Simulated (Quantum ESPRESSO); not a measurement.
**Monolayer P, strain +4 %: surface electronic structure**

How far below the vacuum do the levels of monolayer P, strain +4 % lie, and where along the normal do they sit?

Program: Quantum ESPRESSO 7.5. Level of theory: DFT, PBEsol, plane waves, ultrasoft GBRV pseudopotentials, scalar-relativistic. Results are calculated unless marked as measured.

## Step 1: The starting structure

The cell holds 4 atoms: 4 P. Cell: a = 4.554 Å, b = 3.449 Å, c = 17.131 Å, α = 90.0°, β = 90.0°, γ = 90.0°. It derives from P. How the cell was made: sheets cut from a layered crystal; 1 sheet; biaxial strain (%): 4. Regions: L1, 2 atoms (2 P); L2, 2 atoms (2 P). Vacuum lies along c.

## Step 2: Relaxation

The cut or typed positions aren't at rest, and spectra shift with geometry, so the relaxation comes first. A dispersion term is on.

relax.in reads:

```
&control
  calculation = 'relax'
  prefix = 'pes'
  outdir = './tmp'
  pseudo_dir = './pp'
  tprnfor = .true.
  nstep = 45
  forc_conv_thr = 0.00117
/
&system
  ibrav = 0
  nat = 4
  ntyp = 1
  ecutwfc = 40.0
  ecutrho = 200.0
  occupations = 'smearing'
  nbnd = 18
  smearing = 'fd'
  degauss = 0.00147
  vdw_corr = 'dft-d3'
  dftd3_version = 4
/
&electrons
  conv_thr = 2.4e-08
  mixing_beta = 0.3
  electron_maxstep = 120
  mixing_mode = 'local-TF'
/
&ions
/
ATOMIC_SPECIES
P 30.9738 p_pbesol_v1.5.uspp.F.UPF
CELL_PARAMETERS angstrom
 4.554472000 0.000000000 0.000000000
 0.000000000 3.449056000 0.000000000
 0.000000000 0.000000000 17.130768160
ATOMIC_POSITIONS crystal
P 0.419320000 0.000000000 0.562191261
P 0.080680000 0.500000000 0.562191261
P 0.919320000 0.500000000 0.437808739
P 0.580680000 0.000000000 0.437808739
K_POINTS automatic
6 6 1 0 0 0
```

The run is started by

```
$ OMP_NUM_THREADS=1 mpirun -n 4 pw.x -nk 4 -in relax.in > relax.out
```

Output:

```text
Program PWSCF v.7.5 starts

     This program is part of the open-source Quantum ESPRESSO suite
     for quantum simulation of materials; please cite
         "P. Giannozzi et al., J. Phys.:Condens. Matter 21 395502 (2009);
         "P. Giannozzi et al., J. Phys.:Condens. Matter 29 465901 (2017);
         "P. Giannozzi et al., J. Chem. Phys. 152 154105 (2020);
          URL
     in publications or presentations arising from this work. More details at

     Parallel version (MPI & OpenMP), running on       4 processor cores
     Number of MPI processes:                 4
     Threads/MPI process:                     1

     MPI processes distributed on     1 nodes
     130879 MiB available memory on the printing compute node when the environment starts

     Current dimensions of program PWSCF are:
     Max number of different atomic species (ntypx) = 10
     Max number of k-points (npk) =  40000
     Max angular momentum in pseudopotentials (lmaxx) =  4
     Message from routine setup:
     using ibrav=0 with symmetry is DISCOURAGED, use correct ibrav instead

     K-points division:     npool     =       4
     Subspace diagonalization in iterative solution of the eigenvalue problem:
     a serial algorithm will be used

     G-vector sticks info
     --------------------
     sticks:   dense  smooth     PW     G-vecs:    dense   smooth      PW
     Sum         895     721    217                86839    62091   10219

     Using Slab Decomposition

     bravais-lattice index     =            0
     lattice parameter (alat)  =       8.6067  a.u.
     unit-cell volume          =    1815.9828 (a.u.)^3
     number of atoms/cell      =            4
     number of atomic types    =            1
     number of electrons       =        20.00
     number of Kohn-Sham states=           18
     kinetic-energy cutoff     =      40.0000  Ry
     charge density cutoff     =     200.0000  Ry
     scf convergence threshold =      2.4E-08
     mixing beta               =       0.3000
     number of iterations used =            8  local-TF  mixing
     energy convergence thresh.=      1.0E-04
     force convergence thresh. =      1.2E-03
     Exchange-correlation= SLA  PW   PSX  PSC
                           (   1   4  10   8   0   0   0)
     nstep                     =           45

     celldm(1)=   8.606705  celldm(2)=   0.000000  celldm(3)=   0.000000
     celldm(4)=   0.000000  celldm(5)=   0.000000  celldm(6)=   0.000000

     crystal axes: (cart. coord. in units of alat)
               a(1) = (   1.000000   0.000000   0.000000 )
               a(2) = (   0.000000   0.757290   0.000000 )
               a(3) = (   0.000000   0.000000   3.761307 )

     reciprocal axes: (cart. coord. in units 2 pi/alat)
               b(1) = (  1.000000  0.000000  0.000000 )
               b(2) = (  0.000000  1.320498  0.000000 )
               b(3) = (  0.000000  0.000000  0.265865 )

     PseudoPot. # 1 for P  read from file:
     ./pp/p_pbesol_v1.5.uspp.F.UPF
     Pseudo is Ultrasoft + core correction, Zval =  5.0
     Generated by new atomic code, or converted to UPF format
     Using radial grid of  903 points,  6 beta functions with:
                l(1) =   0
                l(2) =   0
                l(3) =   1
                l(4) =   1
                l(5) =   2
                l(6) =   2
     Q(r) pseudized with  8 coefficients,  rinner =    1.300   1.300   1.300
                                                       1.300   1.300

     atomic species   valence    mass     pseudopotential
     P                 5.00    30.97380     P ( 1.00)

      8 Sym. Ops., with inversion, found ( 4 have fractional translation)

   Cartesian axes

     site n.     atom                  positions (alat units)
         1        P      tau(   1) = (   0.4193200   0.0000000   2.1145740  )
         2        P      tau(   2) = (   0.0806800   0.3786450   2.1145740  )
         3        P      tau(   3) = (   0.9193200   0.3786450   1.6467331  )
         4        P      tau(   4) = (   0.5806800   0.0000000   1.6467331  )

     --------------------------------------------
     DFT-D3 Dispersion Correction (3-body terms):
     --------------------------------------------
       Reference C6 values for interpolation:

         atom   Coordination number   C6
         P          0.000           383.38
         P          0.995           361.25
         P          2.010           351.11
         P          2.986           303.38

       Values used:

         atom   Coordination number  R0_AB[au]  C6      C8
         P          3.551            3.309    303.39  16807.70
         P          3.551            3.309    303.39  16807.70
         P          3.551            3.309    303.39  16807.70
         P          3.551            3.309    303.39  16807.70

         Molecular C6 ( Ry / a.u.^6 ) =      4854.23

     number of k points=    16  Fermi-Dirac smearing, width (Ry)=  0.0015
                       cart. coord. in units 2pi/alat
        k(    1) = (   0.0000000   0.0000000   0.0000000), wk =   0.0555556
        k(    2) = (   0.0000000   0.2200830   0.0000000), wk =   0.1111111
        k(    3) = (   0.0000000   0.4401660   0.0000000), wk =   0.1111111
        k(    4) = (   0.0000000  -0.6602491   0.0000000), wk =   0.0555556
        k(    5) = (   0.1666667   0.0000000   0.0000000), wk =   0.1111111
        k(    6) = (   0.1666667   0.2200830   0.0000000), wk =   0.2222222
        k(    7) = (   0.1666667   0.4401660   0.0000000), wk =   0.2222222
        k(    8) = (   0.1666667  -0.6602491   0.0000000), wk =   0.1111111
        k(    9) = (   0.3333333   0.0000000   0.0000000), wk =   0.1111111
        k(   10) = (   0.3333333   0.2200830   0.0000000), wk =   0.2222222
        k(   11) = (   0.3333333   0.4401660   0.0000000), wk =   0.2222222
        k(   12) = (   0.3333333  -0.6602491   0.0000000), wk =   0.1111111
        k(   13) = (  -0.5000000   0.0000000   0.0000000), wk =   0.0555556
        k(   14) = (  -0.5000000   0.2200830   0.0000000), wk =   0.1111111
        k(   15) = (  -0.5000000   0.4401660   0.0000000), wk =   0.1111111
        k(   16) = (  -0.5000000  -0.6602491   0.0000000), wk =   0.0555556

     Dense  grid:    86839 G-vectors     FFT dimensions: (  40,  30, 150)

     Smooth grid:    62091 G-vectors     FFT dimensions: (  36,  30, 135)

     Estimated max dynamical RAM per process >     134.20 MB

     Estimated total dynamical RAM >     473.18 MB

     Initial potential from superposition of free atoms

     starting charge      19.9994, renormalised to      20.0000

[...]
new trust radius        =       0.0029426311 bohr
     new conv_thr            =       0.0000000002 Ry

ATOMIC_POSITIONS (crystal)
P                0.4106356374        0.0000000000        0.5607765912
P                0.0893643626        0.5000000000        0.5607765912
P                0.9106356374        0.5000000000        0.4392234088
P                0.5893643626       -0.0000000000        0.4392234088

     XML data file
     NEW-OLD atomic charge density approx. for the potential

[...]
per-process dynamical memory:    70.4 Mb

     Self-consistent Calculation

[...]
Threshold (ethr) on eigenvalues was too large:
     Diagonalizing with lowered threshold

[...]
total energy              =     -61.93449630 Ry
[...]
iteration #  2     ecut=    40.00 Ry     beta= 0.30
     Davidson diagonalization with overlap
     ethr =  3.99E-09,  avg # of iterations =  1.0

[...]
total cpu time spent up to now is      100.0 secs

     total energy              =     -61.93449614 Ry
     estimated scf accuracy    <       0.00000047 Ry

     iteration #  3     ecut=    40.00 Ry     beta= 0.30
     Davidson diagonalization with overlap
     ethr =  2.37E-09,  avg # of iterations =  1.9

     negative rho (up, down):  2.928E-04 0.000E+00

     total cpu time spent up to now is      101.8 secs

     total energy              =     -61.93449619 Ry
     estimated scf accuracy    <          4.2E-09 Ry

     iteration #  4     ecut=    40.00 Ry     beta= 0.30
     Davidson diagonalization with overlap
     ethr =  2.12E-11,  avg # of iterations =  6.6

     negative rho (up, down):  2.928E-04 0.000E+00

     total cpu time spent up to now is      104.4 secs

     total energy              =     -61.93449621 Ry
     estimated scf accuracy    <          5.0E-09 Ry

     iteration #  5     ecut=    40.00 Ry     beta= 0.30
     Davidson diagonalization with overlap
     ethr =  2.12E-11,  avg # of iterations =  1.0

     negative rho (up, down):  2.935E-04 0.000E+00

     total cpu time spent up to now is      106.1 secs

     total energy              =     -61.93449620 Ry
     estimated scf accuracy    <          6.0E-09 Ry

     iteration #  6     ecut=    40.00 Ry     beta= 0.30
     Davidson diagonalization with overlap
     ethr =  2.12E-11,  avg # of iterations =  2.0

     negative rho (up, down):  2.925E-04 0.000E+00

     total cpu time spent up to now is      108.2 secs

     total energy              =     -61.93449620 Ry
     estimated scf accuracy    <          1.3E-09 Ry

     iteration #  7     ecut=    40.00 Ry     beta= 0.30
     Davidson diagonalization with overlap
     ethr =  6.70E-12,  avg # of iterations =  2.0

     negative rho (up, down):  2.923E-04 0.000E+00

     total cpu time spent up to now is      110.4 secs

     total energy              =     -61.93449620 Ry
     estimated scf accuracy    <          1.0E-09 Ry

     iteration #  8     ecut=    40.00 Ry     beta= 0.30
     Davidson diagonalization with overlap
     ethr =  5.13E-12,  avg # of iterations =  1.0

     negative rho (up, down):  2.914E-04 0.000E+00

     total cpu time spent up to now is      112.1 secs

     total energy              =     -61.93449620 Ry
     estimated scf accuracy    <          1.1E-09 Ry

     iteration #  9     ecut=    40.00 Ry     beta= 0.30
     Davidson diagonalization with overlap
     ethr =  5.13E-12,  avg # of iterations =  2.0

     negative rho (up, down):  2.906E-04 0.000E+00

     total cpu time spent up to now is      113.2 secs

     End of self-consistent calculation

[...]
k = 0.0000 0.2201 0.0000 (  7777 PWs)   bands (ev):

[...]
k = 0.0000 0.4402 0.0000 (  7761 PWs)   bands (ev):

[...]
k = 0.0000-0.6602 0.0000 (  7758 PWs)   bands (ev):

[...]
k = 0.1667 0.0000 0.0000 (  7781 PWs)   bands (ev):

[...]
k = 0.1667 0.2201 0.0000 (  7771 PWs)   bands (ev):

[...]
k = 0.1667 0.4402 0.0000 (  7759 PWs)   bands (ev):

[...]
k = 0.1667-0.6602 0.0000 (  7732 PWs)   bands (ev):

[...]
k = 0.3333 0.0000 0.0000 (  7767 PWs)   bands (ev):

[...]
3.6866   4.0838

          k = 0.3333 0.2201 0.0000 (  7771 PWs)   bands (ev):

[...]
3.9307   4.0291

          k = 0.3333 0.4402 0.0000 (  7749 PWs)   bands (ev):

[...]
4.8687   4.9770

          k = 0.3333-0.6602 0.0000 (  7716 PWs)   bands (ev):

[...]
4.5647   4.5647

          k =-0.5000 0.0000 0.0000 (  7798 PWs)   bands (ev):

   -15.2929 -15.2929  -9.9287  -9.9287  -4.6504  -4.6504  -4.4258  -4.4258
    -2.9977  -2.9977  -0.1527  -0.1527   1.4989   1.4989   2.1466   2.1466
     4.5167   4.5167

          k =-0.5000 0.2201 0.0000 (  7774 PWs)   bands (ev):

   -15.0139 -15.0139  -9.9042  -9.9042  -6.3007  -6.3007  -4.3428  -4.3428
    -2.8123  -2.8123   0.6946   0.6946   1.8848   1.8848   2.4334   2.4334
     4.6965   4.6965

          k =-0.5000 0.4402 0.0000 (  7720 PWs)   bands (ev):

   -14.2441 -14.2441 -10.5071 -10.5071  -7.2455  -7.2455  -4.9545  -4.9545
    -3.0308  -3.0308   1.1857   1.1857   1.7729   1.7729   3.9573   3.9573
     4.9313   4.9313

          k =-0.5000-0.6602 0.0000 (  7704 PWs)   bands (ev):

   -13.5638 -13.5638 -11.3912 -11.3912  -6.4939  -6.4939  -6.2715  -6.2715
    -2.7527  -2.7527   0.7852   0.7852   2.2596   2.2596   3.7947   3.7947
     4.7127   4.7127

     the Fermi energy is    -1.1494 ev

!    total energy              =     -61.93449621 Ry
     estimated scf accuracy    <          3.0E-11 Ry
     smearing contrib. (-TS)   =      -0.00000000 Ry
     internal energy E=F+TS    =     -61.93449621 Ry

     The total energy is F=E-TS. E is the sum of the following terms:
     one-electron contribution =    -270.18357496 Ry
     hartree contribution      =     138.52018164 Ry
     xc contribution           =     -23.29501205 Ry
     ewald contribution        =      93.07107019 Ry
     DFT-D3 Dispersion         =      -0.04716103 Ry

     convergence has been achieved in   9 iterations

     negative rho (up, down):  2.906E-04 0.000E+00

     Forces acting on atoms (cartesian axes, Ry/au):

     atom    1 type  1   force =     0.00018646    0.00000000   -0.00027881
     atom    2 type  1   force =    -0.00018646    0.00000000   -0.00027881
     atom    3 type  1   force =     0.00018646    0.00000000    0.00027881
     atom    4 type  1   force =    -0.00018646    0.00000000    0.00027881

     Total force =     0.000671     Total SCF correction =     0.000010
     Energy error            =      1.1E-05 Ry
     Gradient error          =      2.8E-04 Ry/Bohr

     bfgs converged in   6 scf cycles and   5 bfgs steps
     (criteria: energy <  1.0E-04 Ry, force <  1.2E-03 Ry/Bohr)

     End of BFGS Geometry Optimization

     Final energy             =     -61.9344962085 Ry

     File ./tmp/pes.bfgs deleted, as requested
Begin final coordinates

ATOMIC_POSITIONS (crystal)
P                0.4106356374        0.0000000000        0.5607765912
P                0.0893643626        0.5000000000        0.5607765912
P                0.9106356374        0.5000000000        0.4392234088
P                0.5893643626       -0.0000000000        0.4392234088
End final coordinates

     XML data file, charge density, pseudopotentials, collected wavefunctions

     Called by init_run:

     Called by electrons:

     Called by c_bands:

     Called by *egterg:

     Called by h_psi:
                                        0.00s GPU  (    1021 calls)

     General routines

     Parallel routines

=------------------------------------------------------------------------------=
   JOB DONE.
=------------------------------------------------------------------------------=
```

The job ended after 1.9 min (4 MPI ranks of Intel Xeon at 2.70GHz, shared host).

Step by step:

| step | energy less that of the first step (eV) | largest force (eV/Å) |
| --- | --- | --- |
| 1 | 0.0000 | 0.6656 |
| 2 | -0.0310 | 0.4664 |
| 3 | -0.0525 | 0.2492 |
| 4 | -0.0611 | 0.0673 |
| 5 | -0.0614 | 0.0400 |
| 6 | -0.0616 | 0.0086 |

The atoms that moved most (Å):

| atom | dx | dy | dz | length |
| --- | --- | --- | --- | --- |
| P4 | 0.040 | 0.000 | 0.024 | 0.046 |
| P3 | -0.040 | 0.000 | 0.024 | 0.046 |
| P2 | 0.040 | 0.000 | -0.024 | 0.046 |
| P1 | -0.040 | 0.000 | -0.024 | 0.046 |

Final coordinates:

```xyz
4
Lattice="4.5545 0.0000 0.0000 0.0000 3.4491 0.0000 0.0000 0.0000 17.1308" Properties=species:S:1:pos:R:3
P     1.8702    0.0000    9.6065
P     0.4070    1.7245    9.6065
P     4.1475    1.7245    7.5242
P     2.6842    0.0000    7.5242
```

A gap read on the k-mesh alone can miss the band edges.

Numbers from this step:

| Item | Value |
| --- | --- |
| free energy | -842.6617 eV |
| Fermi energy | -1.149 eV |
| gap on the k-mesh | 0.9253 eV |

The relaxation ends 15 meV an atom lower, with a largest force of 0.0086 eV/Å.

(Part 1 of 5 ends here.)

[Logs are printed without paths, hosts, clocks, repeated set-up lines and the standing remarks that a program may print on its own settings, such as how far it seeks lower states.]

[Hosts, paths, dates, database ids (printed as entryN), source tags and the programs' standing remarks are cut or masked in the printed files.]

[Maps of the electrostatic potential energy from the unnamed code leave out the sawtooth potential of an applied field or a dipole correction, so their vacuum need not be flat; work functions include it.]
